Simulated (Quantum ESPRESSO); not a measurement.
Records of electronic-structure calculations.

## Simulated XPS, UPS and emission spectra of BaTe

It takes space group Fm-3m (No. 225, cubic). Conventional cell: a = 6.820 Å, b = 6.820 Å, c = 6.820 Å, α = 90.00°, β = 90.00°, γ = 90.00°. Ba has 6 Te at 3.41 Å nearest. Nearest to Te lie 6 Ba at 3.41 Å. Farther neighbours and most contacts between anions are not listed.

```xyz
2
Lattice="0.0000 3.4100 3.4100 3.4100 0.0000 3.4100 3.4100 3.4100 0.0000" Properties=species:S:1:pos:R:3 pbc="T T T"
Ba    0.0000    0.0000    0.0000
Te    3.4100    3.4100    3.4100
```

| Item | Value |
| --- | --- |
| method | DFT, PBEsol, plane waves, ultrasoft GBRV pseudopotentials, scalar-relativistic (and 1 further level or step) |
| program | Quantum ESPRESSO 7.5 |
| settings of one run | cutoff 544.2 eV, 8×8×8 k-mesh, fd occupations, smearing width 0.02 eV, gbrv-pbesol-1.5, 16 bands, photon energies (21.2, 60, 1253.6, 1486.7, 9251.7) eV, gaussian fwhm 0.2 eV, lorentzian fwhm at zero 0.2 eV, lorentzian slope 0.03 eV per eV, sample temperature 20 K, light linear, analyser angle 10 deg from the beam (unpolarised) or the polarisation (linear), emission gaussian fwhm 0.5 eV, DOS method Gaussian |
| cost | 10 runs, 99 s in all on 4 MPI ranks of Arm Neoverse V1, shared host (the runs of this entry) |
| notes | The database entry behind the starting cell differs from later determinations by our own check (about 2.5 % short). These are Kohn–Sham levels; self-energy shifts and satellites are missing. Semilocal Kohn–Sham gaps are too small as a rule. Spin–orbit coupling is left out, which matters for the heavy atoms here. |
| least gap on the mesh and the path | 1.28 eV |
| strongest listed peak within 13 eV of the zero, at 1486.7 eV | 12.0 eV binding, mostly Ba 5p |
| strongest listed peak within 13 eV of the zero, at 21.2 eV | 1.0 eV binding, mostly Te 5p |
| Ba 5d centre of the filled part | -2.92 eV (1.3 states an atom) |

BaTe is an insulator or semiconductor at the base level (gap 1.28 eV), and its valence spectrum changes with photon energy as the shells' cross sections do. At 21.2 eV the valence spectrum has its highest listed peak within 10.5 eV at 1.0 eV (Te 5p).

[Logs are printed without paths, hosts, clocks, repeated set-up lines and the standing remarks that a program may print on its own settings, such as how far it seeks lower states.]

[Hosts, paths, dates, database ids (printed as entryN), source tags and the programs' standing remarks are cut or masked in the printed files.]

[Maps of the electrostatic potential energy from the unnamed code leave out the sawtooth potential of an applied field or a dipole correction, so their vacuum need not be flat; work functions include it.]

[Peak lists hold at most the 14 tallest peaks of each spectrum; further lines can be left out.]
